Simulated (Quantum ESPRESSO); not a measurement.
# Reciprocal-lattice vectors, real-space grid and wave-function memory for a plane-wave calculation of V₂O₃

Before a plane-wave calculation is started, it helps to know how large its arrays will be: they decide whether the job fits on a machine and what each Fourier transform costs. The cell and the two cutoffs fix most of the answer. The example is V₂O₃ in its corundum structure, with ten atoms in the rhombohedral primitive cell.

## Counting vectors in a sphere

A periodic density is a sum of plane waves $e^{i\mathbf G\cdot\mathbf r}$ over reciprocal-lattice vectors. The cutoff $E_\rho$ keeps those with

$$\frac{\hbar^2G^2}{2m_0}\le E_\rho ,$$

which fill a sphere of radius $G_\rho=\sqrt{E_\rho/(\hbar^2/2m_0)}$. Each vector owns a volume $(2\pi)^3/V$ of reciprocal space, where $V$ is the cell volume. Replacing the count of lattice points by a ratio of volumes, which is the one approximation here, gives

$$N_G=\frac{4\pi G_\rho^3/3}{(2\pi)^3/V}=\frac{VG_\rho^3}{6\pi^2}.$$

The wave functions obey the same law with their own cutoff $E_c$, so the mean number of plane waves per k-point is

$$N_{pw}=N_G\left(\frac{E_c}{E_\rho}\right)^{3/2}.$$

A wave function times its conjugate contains vectors up to twice the radius of the wave-function sphere, so its exact representation needs $E_\rho=4E_c$. Ultrasoft and PAW methods add augmentation charges near the nuclei. These vary more rapidly than the smooth product and call for a larger ratio.

## From the sphere to a grid

The fast Fourier transform works on a box of integer indices. Along cell vector $\mathbf a_i$ the index $m_i$ of a vector follows from $\mathbf G\cdot\mathbf a_i=2\pi m_i$. Since $|\mathbf G\cdot\mathbf a_i|\le G_\rho|a_i|$,

$$|m_i|\le\frac{G_\rho|a_i|}{2\pi}.$$

With positive, negative and zero indices, the grid needs $2m_i+1$ points, $m_i$ now being the largest integer allowed. The number is then raised to a product of small primes, for which the transform is fast.

Before that rounding the box holds about $\prod_i G_\rho|a_i|/\pi$ points, and the sphere fills the share

$$f\approx\frac{\pi}{6}\,\frac{V}{|a_1||a_2||a_3|}.$$

For an orthogonal cell the last fraction is one and $f$ is $\pi/6$, about one half. In a skewed cell $V$ is smaller than the product of the edges, and more of the box is empty.

## The numbers for V₂O₃

Starting structures of one or more of the runs behind these data came from the Crystallography Open Database.

| quantity | symbol | value | unit | origin |
| --- | --- | --- | --- | --- |
| volume of the cell | $V$ | 99.12 | Å³ | from the cell |
| length of cell vector 1 | $∣a_1∣$ | 5.473 | Å | from the cell |
| length of cell vector 2 | $∣a_2∣$ | 5.473 | Å | from the cell |
| length of cell vector 3 | $∣a_3∣$ | 5.473 | Å | from the cell |
| cutoff of the wave functions | $E_c$ | 544.2 | eV | setting of the run |
| cutoff of the density | $E_\rho$ | 3810 | eV | setting of the run |
| potentials | $\text{set}$ | GBRV 1.5 PBEsol | – | setting of the run |
| states at each k-point | $N_b$ | 58 | – | computed [1] |
| irreducible k-points | $N_k$ | 40 | – | computed [1] |
| spin channels | $N_s$ | 2 | – | setting of the run |
| hardware | $\text{host}$ | Arm Neoverse V1, 4 processes in 4 pools of k-points | – | computed [1] |

[1] Computed: Quantum ESPRESSO 7.5, DFT, PBEsol+U, plane waves with GBRV 1.5 PBEsol potentials, no spin-orbit coupling.

Constants: $\hbar^2/2m_0$ = 3.81 eV Å².

The ratio of the cutoffs is

$$\frac{E_\rho}{E_c}=\frac{3810\ \text{eV}}{544.2\ \text{eV}}=7.00,$$

above the minimum of four, as the ultrasoft potentials require. The radius of the density sphere is

$$G_\rho=\sqrt{\frac{3810\ \text{eV}}{3.81\ \text{eV Å}^2}}=31.623\ \text{Å}^{-1},$$

and the number of vectors in it is

$$N_G=\frac{99.12\ \text{Å}^3\times(31.623\ \text{Å}^{-1})^3}{6\pi^2}=52930.$$

For the wave functions,

$$N_{pw}=\frac{52930}{7.00^{3/2}}=2860.$$

The three cell vectors are equally long, so one calculation serves for all three directions:

$$\frac{G_\rho|a_i|}{2\pi}=\frac{31.623\ \text{Å}^{-1}\times5.473\ \text{Å}}{2\pi}=27.55.$$

The largest integer index is 27, which asks for 55 points. The next number with no prime factor above 5 is 60, so the grid is $60\times60\times60$. The sphere fills

$$f=\frac{52930}{60\times60\times60}=0.245$$

of it. The share lies below $\pi/6$ because the rhombohedral cell is skewed and because 55 points became 60.

A complex number in double precision takes 16 bytes. The wave functions at one k-point and one spin therefore take

$$16N_{pw}N_b=16\times2860\times58=2.654\times10^{6}\ \text{bytes}.$$

For all k-points and both spins, with $2^{20}$ bytes in a MiB,

$$M_\psi=\frac{16\times2860\times58\times40\times2}{2^{20}}=202\ \text{MiB}.$$

## Against the program's own figures

| quantity | by hand | reference | unit | hand value less reference |
| --- | --- | --- | --- | --- |
| vectors of the density, against the program's count | 52930 | 52895 (a) | – | +35 (+0.1 %) |
| grid along vector 1, against the grid used | 60 | 60 (a) | – | 0 |
| grid along vector 2, against the grid used | 60 | 60 (a) | – | 0 |
| grid along vector 3, against the grid used | 60 | 60 (a) | – | 0 |
| wave functions, beside the peak memory of the run | 202 | 930 (a) | MiB | −728 (−78 %) |

(a) Full calculation, as in [1].

The vector count agrees with the program's. Lattice points enter a growing sphere in groups: in this lattice a vector in a general direction has twelve equivalents of the same length, counting itself. A difference of 35 is about three such groups, the kind of scatter expected when a volume replaces a count.

The three grid entries are a single test, because the edges are equal. It is also a lenient one: any largest index from 27 to 29 leads to 60 points.

The memory figures describe different things. The reference is the peak of the whole run, which also holds grids, augmentation tables, mixing history and work arrays. The run used four processes, each handling its own group of k-points. If the peak is the sum over all four, the wave functions account for about a fifth of it at most. If it belongs to one process, that process needs only about a quarter of the 202 MiB for its share. Wave functions kept on disk would count for less still.

The sizes above narrow down the rest. One set of wave functions, or one complex array on the full grid, takes only a few megabytes, so no single array of this kind explains the excess of 728 MiB. It must come from many arrays, from larger tables, or from the program and its libraries. Dividing the work by k-points makes each process carry its own copy of much of this. These copies add to the peak only if it is the sum over the processes. For planning a job, $M_\psi$ is the size of one component and not an estimate of the memory to request.

## What limits the result

For a given cell and given cutoffs, no input limits the vector count noticeably; the scatter of lattice points does. When the estimate is made before the settings are final, the cutoff matters most, since $N_G\propto VE_\rho^{3/2}$. Raising $E_\rho$ by a tenth adds about 15 % to the vectors. The largest index grows only as $\sqrt{E_\rho}$, by about 5 %, and stays just below 29, so the grid remains at 60 points along each edge.

The wave-function memory scales as $VE_c^{3/2}N_bN_kN_s$ and doesn't depend on $E_\rho$. Raising $E_\rho$ alone costs only grid work, whereas raising $E_c$ enlarges every matrix operation on the wave functions.

Run time: 2.6 min on 4 MPI ranks of Arm Neoverse V1, shared host (Quantum ESPRESSO's pw.x, SCF, PBEsol+U, spin-polarised, V2O3, 10 atoms, k-mesh 6×6×6, cutoff 544.2 eV).
